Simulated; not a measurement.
**B_i (4-fold void) in BP (F-43m), charge +3**

Aim: the structure, spin and electronic states of B_i (4-fold void) in BP (F-43m) with charge +3. The model is a cell of 54 host atoms with 1 B put in.

Calculated with an electronic-structure code; plane-wave PAW DFT, r2SCAN; relaxation and single points of a defect supercell at fixed charge in a uniform background.

## Step 1: The structure

The cell holds 55 atoms: 28 B and 27 P. Cell: a = 9.623 Å, b = 9.623 Å, c = 9.623 Å, α = 60.0°, β = 60.0°, γ = 60.0°. It derives from BP (space group F-43m). Nearest the centre at fractional (0.750, 0.083, 0.750): B55 at 0.00 Å, B41 at 1.96 Å, B5 at 1.96 Å, B37 at 1.96 Å, B47 at 1.96 Å, P52 at 2.27 Å, P36 at 2.27 Å, P54 at 2.27 Å. The cell carries charge +3.

Coordinates:

```xyz
55
Lattice="0.0000 6.8046 6.8046 6.8046 0.0000 6.8046 6.8046 6.8046 0.0000" Properties=species:S:1:pos:R:3 pbc="T T T"
B     0.0000    0.0000    0.0000
P     3.4023    3.4023    3.4023
B     2.2682    2.2682    0.0000
P     5.6705    5.6705    3.4023
B     4.5364    4.5364    0.0000
P     7.9386    7.9386    3.4023
B     2.2682    0.0000    2.2682
P     5.6705    3.4023    5.6705
B     4.5364    2.2682    2.2682
P     7.9386    5.6705    5.6705
B     6.8046    4.5364    2.2682
P    10.2068    7.9386    5.6705
B     4.5364    0.0000    4.5364
P     7.9386    3.4023    7.9386
B     6.8046    2.2682    4.5364
P    10.2068    5.6705    7.9386
B     9.0727    4.5364    4.5364
P    12.4750    7.9386    7.9386
B     0.0000    2.2682    2.2682
P     3.4023    5.6705    5.6705
B     2.2682    4.5364    2.2682
P     5.6705    7.9386    5.6705
B     4.5364    6.8046    2.2682
P     7.9386   10.2068    5.6705
B     2.2682    2.2682    4.5364
P     5.6705    5.6705    7.9386
B     4.5364    4.5364    4.5364
P     7.9386    7.9386    7.9386
B     6.8046    6.8046    4.5364
P    10.2068   10.2068    7.9386
B     4.5364    2.2682    6.8046
P     7.9386    5.6705   10.2068
B     6.8046    4.5364    6.8046
P    10.2068    7.9386   10.2068
B     9.0727    6.8046    6.8046
P    12.4750   10.2068   10.2068
B     0.0000    4.5364    4.5364
P     3.4023    7.9386    7.9386
B     2.2682    6.8046    4.5364
P     5.6705   10.2068    7.9386
B     4.5364    9.0727    4.5364
P     7.9386   12.4750    7.9386
B     2.2682    4.5364    6.8046
P     5.6705    7.9386   10.2068
B     4.5364    6.8046    6.8046
P     7.9386   10.2068   10.2068
B     6.8046    9.0727    6.8046
P    10.2068   12.4750   10.2068
B     4.5364    4.5364    9.0727
P     7.9386    7.9386   12.4750
B     6.8046    6.8046    9.0727
P    10.2068   10.2068   12.4750
B     9.0727    9.0727    9.0727
P    12.4750   12.4750   12.4750
B     5.6705   10.2068    5.6705
```

Known beforehand: the electronic dielectric constant, 9.31, and the static one, 9.42, computed on the host (DFPT, PBEsol, on the r2SCAN cell), and a cell off the functional's own equilibrium shifts the ionic part.

The cell's shortest repeat is 9.6 Å.

The run is spin-polarised, with the moment locked to 2 μB.

## Step 2: Relaxing the atoms, r2SCAN

Random displacements of about 0.05 Å break the site symmetry at the start, so that the relaxation can reach a distorted minimum if there is one. Forces are taken on a 2×2×2 shifted mesh. The cell holds 3 electrons fewer than the neutral one, with a uniform background that keeps it neutral on the whole. The moment is locked at 2 μB to get this spin state; other moments, where tried, are runs of their own.

The input, qp3_M2.relax/input.yaml:

```yaml
crystal:
  lattice:
    - [0.0, 2.26818541, 2.26818541]
    - [2.26818541, 0.0, 2.26818541]
    - [2.26818541, 2.26818541, 0.0]
  atoms:
    - { symbol: B, position: [0.0, 0.0, 0.0] }
    - { symbol: P, position: [0.75, 0.75, 0.75] }
  supercell: [3, 3, 3]
  defects: [{ interstitial: { symbol: B, position: [0.75, 0.083333, 0.75] } }]
total_charge: 3
basis:
  ecutwfc: 500
  xc_grid: 2
hamiltonian:
  xc: r2scan
  pseudopotentials: { kind: paw, paw: { folder: soft_1 } }
kpoints:
  mp_grid: { grid: [2, 2, 2], shift: [0.5, 0.5, 0.5] }
magnetization:
  spin_polarized: true
  initial_magnetization: 2
  spin_locking: { lock_magnetization: hard }
scf:
  occupations: { method: fixed }
  max_iter: 100
output:
  forces: true
  charged_corrections: { epsilon: 9.31, static_epsilon: 9.42 }
relax:
  f_tol: 0.02
  max_steps: 80
  random_displacement: { amplitude: 0.05, seed: 4976 }
checkpoint:
  write: "../qp3_M2.relax.run"
  compress: false
  write_wavefunctions: true
  write_every: 100000
```

Run with:

```bash
dft run input.yaml --threads 4 --pin off --max-ram 7536MiB --backend cpu --events-out ev --progress --plain --runs-dir out
```

Numbers of over 12 decimals in the logs are rounded to 6 here.

What it wrote:

```text
[... repeated set-up lines and file paths are left out, and long positions are rounded to six places ...]
Warning: This run holds its total moment fixed (magnetization.spin_locking.lock_magnetization: hard) and mixes its density by anderson or broyden (scf.mixing.algorithm, typed or taken by auto). [...]
Engine: dft, x86_64-unknown-linux-gnu
Pseudopotentials: kind: paw
Pseudopotential: B, paw, valence charge 3, recommended cutoff 500 eV (meta_gga), soft_1/B.paw
Pseudopotential: P, paw, valence charge 5, recommended cutoff 500 eV (meta_gga), soft_1/P.paw
Functional definition: r2SCAN
  parameter k0 = 0.174
  parameter k1 = 0.065
  parameter a1 = 4.9479
  exchange = r2scan_x(k0 = k0, k1 = k1, a1 = a1)
  correlation = r2scan_c
Crystal: 55 atoms, lattice volume = 630.129 Å³
Basis set: ecut = 500 eV, 16049 PW (Γ), exchange–correlation on 144×144×144 points (8 copies of the dense FFT grid, shifted against one another)
Bands: 164, of which v1, the nominal top of the filled ones, is band 108 counted from 1 (107 counted from 0)
Symmetry: 1 space group operations
k-points: 4 of 8 (time reversal used)
Non-local potential: B, projectors of the file, l = 0: 2, l = 1: 2, l = 2: 1
Non-local potential: P, projectors of the file, l = 0: 2, l = 1: 2, l = 2: 1
PAW form: soft (Blöchl's): semilocal exchange-correlation on the pseudo side does not see the compensation charge
PAW frozen core: B, regenerated for the run's functional (the file was generated under x = pbe(κ = 0.804, μ = 0.219515), c = pbe(β = 0.066725))
PAW frozen core: P, regenerated for the run's functional (the file was generated under x = pbe(κ = 0.804, μ = 0.219515), c = pbe(β = 0.066725))
PAW one-centre angular grid: B, 302 points (default); XC on 223 of its mesh's 2233 points in the sphere
PAW one-centre angular grid: P, 302 points (default); XC on 160 Gauss nodes
Initial density: superposition of atomic densities (chi_scale 0.1, normalization cell)
Starting moments: Σ|m| = 2 μB on 55 of 55 sites
Initial wavefunctions: pseudopotential atomic-orbital guess
Functional: x = r2scan, c = r2scan; τ floored in thin density (d = 2e-4 eV/Å³)
SCF iter   1: F=—  HF=-24937.653043 eV  |F-HF|=—  |Δ(HF+E_count)|=         —  Δρ=4.26e-2 (↑4.26e-2 ↓4.20e-2)  dr2=4.91e1  dr2_τ=1.37e0  dr2_m=2.73e-2  M=2.000 μB ∫|m|=2.000 μB  β_m=1.20  ethr=3.10e-3  ⟨swp⟩=6.0  Hψ=4644  notcnv=0  defer=418
preconditioner: auto → Resta (q_TF=auto, 2.282 Å⁻¹)  ε∞=4.5  [insulator: Δε(μ)=0.217 eV  Ē_g=11.670 eV  n_scr=136 (ndim 8)  ℏωp=21.7 eV  f_vac=0.000  ε∞_Penn≈4.5]
spin=Collinear: Resta preconditioning applied to the charge; magnetization (m = ρ↑ − ρ↓) channel mixes plain (no charge-response kernel on spin).
SCF iter   2: F=—  HF=-24930.807057 eV  |F-HF|=—  |Δ(HF+E_count)|=    6.85e0  Δρ=2.93e-2 (↑2.93e-2 ↓2.92e-2)  dr2=2.21e1  dr2_τ=4.65e-2  dr2_m=1.56e-3  M=2.000 μB ∫|m|=2.043 μB  β_m=1.20  ethr=3.10e-3  ⟨swp⟩=3.0  Hψ=2242  notcnv=0  defer=428  κ⁻¹=1.0e0(r=1)
SCF iter   3: F=—  HF=-24927.582097 eV  |F-HF|=—  |Δ(HF+E_count)|=    3.22e0  Δρ=1.05e-2 (↑1.03e-2 ↓1.05e-2)  dr2=2.58e0  dr2_τ=9.82e-3  dr2_m=9.27e-4  M=2.000 μB ∫|m|=2.115 μB  β_m=1.20  ethr=3.10e-3  ⟨swp⟩=3.0  Hψ=1811  notcnv=0  defer=430  κ⁻¹=6.3e-2(r=2)
SCF iter   4: F=—  HF=-24927.485810 eV  |F-HF|=—  |Δ(HF+E_count)|=   9.63e-2  Δρ=5.04e-3 (↑5.03e-3 ↓5.04e-3)  dr2=6.83e-1  dr2_τ=1.86e-3  dr2_m=1.39e-4  M=2.000 μB ∫|m|=2.084 μB  β_m=1.20  ethr=1.20e-3  ⟨swp⟩=3.0  Hψ=1787  notcnv=0  defer=432  κ⁻¹=7.4e-3(r=3)
SCF iter   5: F=—  HF=-24927.458693 eV  |F-HF|=—  |Δ(HF+E_count)|=   2.71e-2  Δρ=1.02e-3 (↑9.73e-4 ↓1.02e-3)  dr2=1.87e-2  dr2_τ=4.27e-4  dr2_m=2.67e-4  M=2.000 μB ∫|m|=2.051 μB  β_m=1.20  ethr=3.16e-4  ⟨swp⟩=3.5  Hψ=1970  notcnv=0  defer=432  κ⁻¹=1.4e-4(r=4)
SCF iter   6: F=—  HF=-24927.464893 eV  |F-HF|=—  |Δ(HF+E_count)|=   6.20e-3  Δρ=6.17e-4 (↑6.17e-4 ↓5.95e-4)  dr2=4.52e-3  dr2_τ=1.28e-4  dr2_m=4.41e-5  M=2.000 μB ∫|m|=2.071 μB  β_m=1.20  ethr=8.66e-6  ⟨swp⟩=3.2  Hψ=1814  notcnv=0  defer=432  κ⁻¹=6.3e-5(r=5)
SCF iter   7: F=—  HF=-24927.467009 eV  |F-HF|=—  |Δ(HF+E_count)|=   2.12e-3  Δρ=2.87e-4 (↑2.87e-4 ↓2.87e-4)  dr2=1.01e-3  dr2_τ=2.60e-5  dr2_m=1.65e-5  M=2.000 μB ∫|m|=2.072 μB  β_m=1.20  ethr=2.09e-6  ⟨swp⟩=3.0  Hψ=2188  notcnv=0  defer=432  κ⁻¹=2.0e-5(r=6)
SCF iter   8: F=—  HF=-24927.467689 eV  |F-HF|=—  |Δ(HF+E_count)|=   6.80e-4  Δρ=1.05e-4 (↑9.60e-5 ↓1.05e-4)  dr2=1.42e-4  dr2_τ=2.16e-6  dr2_m=2.10e-6  M=2.000 μB ∫|m|=2.066 μB  β_m=1.20  ethr=4.66e-7  ⟨swp⟩=2.5  Hψ=1790  notcnv=0  defer=432  κ⁻¹=6.2e-6(r=7)
SCF iter   9: F=—  HF=-24927.467791 eV  |F-HF|=—  |Δ(HF+E_count)|=   1.02e-4  Δρ=2.43e-5 (↑2.13e-5 ↓2.43e-5)  dr2=7.54e-6  dr2_τ=2.65e-7  dr2_m=6.36e-7  M=2.000 μB ∫|m|=2.066 μB  β_m=1.20  ethr=6.57e-8  ⟨swp⟩=2.0  Hψ=1774  notcnv=0  defer=432  κ⁻¹=5.7e-7(r=8)
SCF iter  10: F=—  HF=-24927.467793 eV  |F-HF|=—  |Δ(HF+E_count)|=   1.71e-6  Δρ=1.01e-5 (↑1.01e-5 ↓9.72e-6)  dr2=1.80e-6  dr2_τ=1.24e-7  dr2_m=3.09e-8  M=2.000 μB ∫|m|=2.067 μB  β_m=1.20  ethr=3.49e-9  ⟨swp⟩=4.5  Hψ=3604  notcnv=0  κ⁻¹=9.1e-8(r=8)
SCF iter  11: F=-24927.467791 eV  HF=-24927.467791 eV  |F-HF|=3.87e-7  |Δ(HF+E_count)|=   1.77e-6  Δρ=4.63e-6 (↑4.63e-6 ↓4.52e-6)  dr2=3.05e-7  dr2_τ=3.37e-8  dr2_m=1.06e-8  M=2.000 μB ∫|m|=2.067 μB  ethr=8.31e-10  ⟨swp⟩=3.5  Hψ=3076  notcnv=0
SCF 1 converged in 11 iterations: F = -24927.467791 eV  dr2 = 3.05e-7
  greatest PAW one-centre occupation: 0.770 electrons in one spin orbital (limit 2), on the P atom at site 53 (counted from 0), in its partial waves of l = 0
relax step   1: F+E_penalty+E_count = -24927.46779050 eV  Δ(F+E_penalty+E_count) = +0.000e0 eV  max|allowed force component| = 2.840e0 eV/Å  Δτ_max = 0.0000 Å  (11 SCF iters, dr2 threshold 1.00e-5 eV, accepted)
[... the SCF cycles and remarks between the steps are left out from here to the last step ...]
relax step   2: F+E_penalty+E_count = -24928.99996278 eV  Δ(F+E_penalty+E_count) = -1.532e0 eV  max|allowed force component| = 1.209e0 eV/Å  Δτ_max = 0.0792 Å  (8 SCF iters, dr2 threshold 1.00e-4 eV, accepted)
relax step   3: F+E_penalty+E_count = -24929.36252197 eV  Δ(F+E_penalty+E_count) = -3.626e-1 eV  max|allowed force component| = 6.867e-2 eV/Å  Δτ_max = 0.0527 Å  (7 SCF iters, dr2 threshold 9.14e-5 eV, accepted)
relax step   4: F+E_penalty+E_count = -24929.35650416 eV  Δ(F+E_penalty+E_count) = +6.018e-3 eV  max|allowed force component| = 1.537e-1 eV/Å  Δτ_max = 0.0717 Å  (11 SCF iters, rejected (line search))
[...]
SCF iter   4: F=—  HF=-24929.720343 eV  |F-HF|=—  |Δ(HF+E_count)|=   1.66e-5  Δρ=3.02e-5 (↑3.02e-5 ↓2.54e-5)  dr2=9.78e-6  dr2_τ=7.11e-8  dr2_m=2.01e-6  M=2.000 μB ∫|m|=2.107 μB  β_m=1.20  ethr=9.38e-8  ⟨swp⟩=2.5  Hψ=1714  notcnv=0  defer=431  κ⁻¹=1.5e-2(r=3)
SCF iter   5: F=—  HF=-24929.720151 eV  |F-HF|=—  |Δ(HF+E_count)|=   1.92e-4  Δρ=1.90e-5 (↑1.90e-5 ↓1.41e-5)  dr2=5.33e-6  dr2_τ=1.30e-8  dr2_m=1.51e-7  M=2.000 μB ∫|m|=2.107 μB  β_m=1.20  ethr=4.53e-9  ⟨swp⟩=2.9  Hψ=1837  notcnv=0  defer=431  κ⁻¹=2.0e-3(r=4)
SCF iter   6: F=—  HF=-24929.720151 eV  |F-HF|=—  |Δ(HF+E_count)|=   2.44e-8  Δρ=9.98e-6 (↑8.81e-6 ↓9.98e-6)  dr2=1.55e-6  dr2_τ=6.37e-9  dr2_m=2.28e-8  M=2.000 μB ∫|m|=2.107 μB  β_m=1.20  ethr=2.47e-9  ⟨swp⟩=2.4  Hψ=1756  notcnv=0  defer=431  κ⁻¹=1.2e-3(r=5)
SCF iter   7: F=—  HF=-24929.720151 eV  |F-HF|=—  |Δ(HF+E_count)|=   4.30e-7  Δρ=3.03e-6 (↑3.03e-6 ↓2.94e-6)  dr2=1.46e-7  dr2_τ=6.28e-10  dr2_m=1.51e-8  M=2.000 μB ∫|m|=2.107 μB  β_m=1.20  ethr=7.19e-10  ⟨swp⟩=2.6  Hψ=1721  notcnv=0  defer=431  κ⁻¹=1.1e-4(r=6)
SCF iter   8: F=—  HF=-24929.720151 eV  |F-HF|=—  |Δ(HF+E_count)|=   1.20e-7  Δρ=1.65e-6 (↑1.65e-6 ↓1.45e-6)  dr2=5.47e-8  dr2_τ=1.58e-10  dr2_m=1.63e-9  M=2.000 μB ∫|m|=2.107 μB  β_m=1.20  ethr=4.63e-11  ⟨swp⟩=4.6  Hψ=3949  notcnv=0  κ⁻¹=2.0e-5(r=7)
SCF iter   9: F=-24929.720151 eV  HF=-24929.720151 eV  |F-HF|=2.55e-9  |Δ(HF+E_count)|=   1.88e-8  Δρ=5.86e-7 (↑5.51e-7 ↓5.86e-7)  dr2=7.29e-9  dr2_τ=3.27e-11  dr2_m=3.70e-10  M=2.000 μB ∫|m|=2.107 μB  ethr=2.53e-11  ⟨swp⟩=4.0  Hψ=3237  notcnv=0
SCF 14 converged in 9 iterations: F = -24929.720151 eV  dr2 = 7.29e-9
relax step  14: F+E_penalty+E_count = -24929.72015134 eV  Δ(F+E_penalty+E_count) = -5.827e-3 eV  max|allowed force component| = 1.902e-2 eV/Å  Δτ_max = 0.0081 Å  (9 SCF iters, accepted)
NSCF: frozen V_eff on 4 k-points
the band table was solved once a step of the walk had ended and its energy, with any forces and stress, was formed, with the checks that follow a solve (8167 applications of the Hamiltonian). They found nothing against the state; [...]
iter 1 solved again at ethr=3.38e-12 eV; its pass at ethr=3.10e-3 eV (dr2=7.30e-9 eV) is discarded
SCF iter   1: F=—  HF=-24929.720151 eV  |F-HF|=—  |Δ(HF+E_count)|=         —  Δρ=5.86e-7 (↑5.51e-7 ↓5.86e-7)  dr2=7.30e-9  dr2_τ=3.26e-11  dr2_m=3.69e-10  M=2.000 μB ∫|m|=2.107 μB  β_m=1.20  ethr=3.38e-12  ⟨swp⟩=1.0  Hψ=3656  notcnv=0
SCF iter   2: F=-24929.720151 eV  HF=-24929.720151 eV  |F-HF|=1.40e-9  |Δ(HF+E_count)|=   2.90e-9  Δρ=3.98e-7 (↑3.98e-7 ↓3.98e-7)  dr2=3.95e-9  dr2_τ=1.22e-11  dr2_m=4.78e-11  M=2.000 μB ∫|m|=2.107 μB  ethr=3.38e-12  ⟨swp⟩=2.9  Hψ=2358  notcnv=0
SCF 15 converged in 2 iterations: F = -24929.720151 eV  dr2 = 3.95e-9
NSCF: frozen V_eff on 4 k-points
the band table was solved once a step of the walk had ended and its energy, with any forces and stress, was formed, with the checks that follow a solve (4892 applications of the Hamiltonian). They found nothing against the state; [...]
SCF converged after 2 iterations
Stability not checked: this state was not tested for a lower state beside it, because the mixer in use, unlike msr1, does not test its closes by its own steps (another_mixer; see scf.mixing.algorithm and scf.lower_state_search)
Magnetization: 2.0000 μB (109.0000 up, 107.0000 down)
Absolute magnetization: 2.1096 μB (∫|ρ↑−ρ↓|, with the PAW one-centre terms)
Spin contamination: 0.0107 ħ² per cell (⟨S²⟩ above its minimum at these occupations)
Per-site moments (μB) at R_I (Å): [(0.019654, 0.802818), (0.011100, 0.805313), (0.018556, 0.804399), [... 52 left out ...]
Free energy (F): -24929.720151 eV
Harris-Foulkes:  -24929.720151 eV  (|F-HF|=1.40e-9)
Internal energy: -24929.720151 eV  (E = F + TS)
E sigma→0 (E₀):  -24929.720151 eV
Fermi energy:    9.160499 (↑ 9.240537, ↓ 9.080460) eV
--- Per-component energies (eV) ---
  E_band       = 520.360318
  E_kinetic    = 3258.564521
  E_local      = -1636.232079  (includes V_loc(G=0)·N_el)
  E_nonlocal   = 1048.778502
  E_hartree    = 466.128303
  E_xc         = -2740.654897
  E_vxc        = -2939.947857  (∫ρ·V_xc dr)
  E_paw        = -17508.913305  (= ΣΔE_a)
  E_vpaw       = -276.419947  (= ΣTr[D̂ρ^β])
  E_aug_tail   = 0.000008  (compensation charges beyond the density's cutoff)
  E_vtau       = 133.360606  (kinetic-family band-sum trace: ∫τ·v_τ [+ j·A + Jᵃ·Aᵃ] dr)
  E_ewald      = -7814.422082
  E_core_change = -2.969123  (= ΣΔE_core)
  E_smearing   = -0.000000  (= −TS)
  E_closure    = 0.000000  (closes the sum)
  E_deformation_potential = 49.386443  (in the stress; not in F)
  Σ components = -24929.720151   (vs F -24929.720151, Δ=0.00e0)
--- Forces (eV/Å), atoms counted from 1 ---
  atom   1  B     -0.00322270    -0.00183493     0.00513105
  atom   2  P      0.00793164     0.00665229    -0.00398923
  [... 2 atoms left out ...]
  atom   5  B     -0.00564385    -0.00642350     0.00578579
  [... 16 atoms left out ...]
  atom  22  P      0.00746993     0.01089746    -0.00200004
  [... 1 atom left out ...]
  atom  24  P     -0.00047244    -0.00378294     0.00660983
  [... 11 atoms left out ...]
  atom  36  P     -0.00159354    -0.00402999    -0.00936635
  atom  37  B     -0.00112722     0.00117355     0.00240913
  [... 3 atoms left out ...]
  atom  41  B     -0.00224431    -0.00182674    -0.00173565
  [... 5 atoms left out ...]
  atom  47  B      0.00522684    -0.00461749     0.00114638
  [... 4 atoms left out ...]
  atom  52  P      0.00781980     0.00236193    -0.00413340
  [... 1 atom left out ...]
  atom  54  P      0.00387514     0.00276554    -0.00500085
  atom  55  B     -0.01335175     0.01900438     0.00583337
  max |Σ_I F_I| component: 1.55e-3 eV/Å
--- Charged-cell corrections in eV (Makov–Payne, q = +3.000 e, ε = 9.420) ---
  F (periodic)     = -24929.720151  (uncorrected; the corrections below are reported, never added to it)
  E_corr1          = +2.317447  (monopole, q²α_M/2εL)
  F Makov-Payne    = -24927.402704  (F + E_corr1; no measured alignment; for a localised charge, not one spread in a band: unchecked)
  no potential alignment in this run, which stands beside a crystal: run the host's input off dft write-host-input, and read the two finished runs by dft place-levels (neither reads a slab, a wire or a sheet, whose cell leaves a vacuum)
--- Band table (eV; the first three rows and the last of 8) ---
  k-point 0 ↑: bands = ["-7.3804", "-6.2433", "-5.5997", "-5.3913", [... 156 left out ...] "15.5807", "15.7253", "16.2589", "16.5164"]
  k-point 1 ↑: bands = ["-7.2735", "-6.2937", "-5.9644", "-5.5572", [... 156 left out ...] "15.7039", "15.8275", "15.8810", "15.9143"]
  [... further k-points left out ...]
--- Relaxed structure (14 steps of the walk, 12 accepted, 0 SCFs on fresh bases) ---
  F+E_penalty+E_count = -24929.72015134 eV   max|allowed force component| = 1.902e-2 eV/Å
  atoms:
    - { symbol: B, position: [0.001836, -0.001055, 7.195372948045855e-5] }
    - { symbol: P, position: [0.250296, 0.250065, 0.251432] }
    [... 2 atoms left out ...]
    - { symbol: B, position: [0.006657, -0.002620, 0.664373] }
    [... 16 atoms left out ...]
    - { symbol: P, position: [0.574517, 0.257517, 0.577827] }
    [... 1 atom left out ...]
    - { symbol: P, position: [0.574373, 0.257323, 0.924319] }
    [... 11 atoms left out ...]
    - { symbol: P, position: [0.574676, 0.911234, 0.924231] }
    - { symbol: B, position: [0.674400, -0.001951, -0.004418] }
    [... 3 atoms left out ...]
    - { symbol: B, position: [0.674522, -0.001800, 0.664915] }
    [... 5 atoms left out ...]
    - { symbol: B, position: [0.674496, 0.328634, 0.664832] }
    [... 4 atoms left out ...]
    - { symbol: P, position: [0.924413, 0.914167, 0.580888] }
    [... 1 atom left out ...]
    - { symbol: P, position: [0.924267, 0.914179, 0.914764] }
    - { symbol: B, position: [0.644869, 0.118598, 0.784976] }
```

Run time: 11 min. Hardware: 4 threads of Intel Xeon Platinum 8375C at 2.90GHz (Ice Lake), shared host; peak memory 3.6 GiB.

Step by step:

```
step  energy less that of the first step (eV)  largest force component (eV/Å)
   1                                   0.0000                          2.8401
   2                                  -1.5322                          1.2093
   3                                  -1.8947                          0.0687
   4                                  -1.8887                          0.1537
   5                                  -1.8995                          0.0732
   6                                  -1.9021                          0.0884
   7                                  -1.9173                          0.2634
   8                                  -1.9341                          0.6482
   9                                  -2.1027                          0.3987
  10                                  -2.1931                          0.5633
  11                                  -2.2362                          0.1960
  12                                  -2.2465                          0.1183
  13                                  -2.2447                          0.1483
  14                                  -2.2524                          0.0190
```

Relaxation steps 4, 13 were tried and not accepted.

The atoms that moved most (Å, from the sites as typed, ahead of the random displacement, the mean shift of all atoms taken out):

```
atom      dx      dy      dz  length
 B55   0.476  -0.477  -0.474   0.824
 P24   0.100  -0.008  -0.010   0.101
 P22   0.012  -0.097  -0.007   0.098
 P36   0.013  -0.007  -0.094   0.096
 B47  -0.046   0.041   0.023   0.066
 B41  -0.026   0.042   0.043   0.065
 B37  -0.045   0.023   0.041   0.065
 B49  -0.046   0.043   0.002   0.063
```

The largest force component ends at 0.0190 eV/Å, within the tolerance of 0.02 eV/Å. The energy fell by 2.25 eV, counted from the randomly displaced start.

Neighbours of B55 at the end:

```
atom  distance (Å)
 B47         1.847
 B37         1.852
 B41         1.854
 P22         2.000
 P36         2.001
 P24         2.004
  B5         2.843
 P52         2.873
 P40         2.874
 P54         2.876
```

[end of part 1 of 2]

[Logs are printed without paths, hosts, clocks, repeated set-up lines and the standing remarks that a program may print on its own settings, such as how far it seeks lower states.]

[Hosts, paths, dates, database ids (printed as entryN), source tags and the programs' standing remarks are cut or masked in the printed files.]

[A defect's name tells the site on which it was built; relaxed atoms can leave that site.]

[For some hosts the program warned that the k-mesh of the response run may be too coarse for force constants and the static dielectric constant; such warnings are not shown here.]
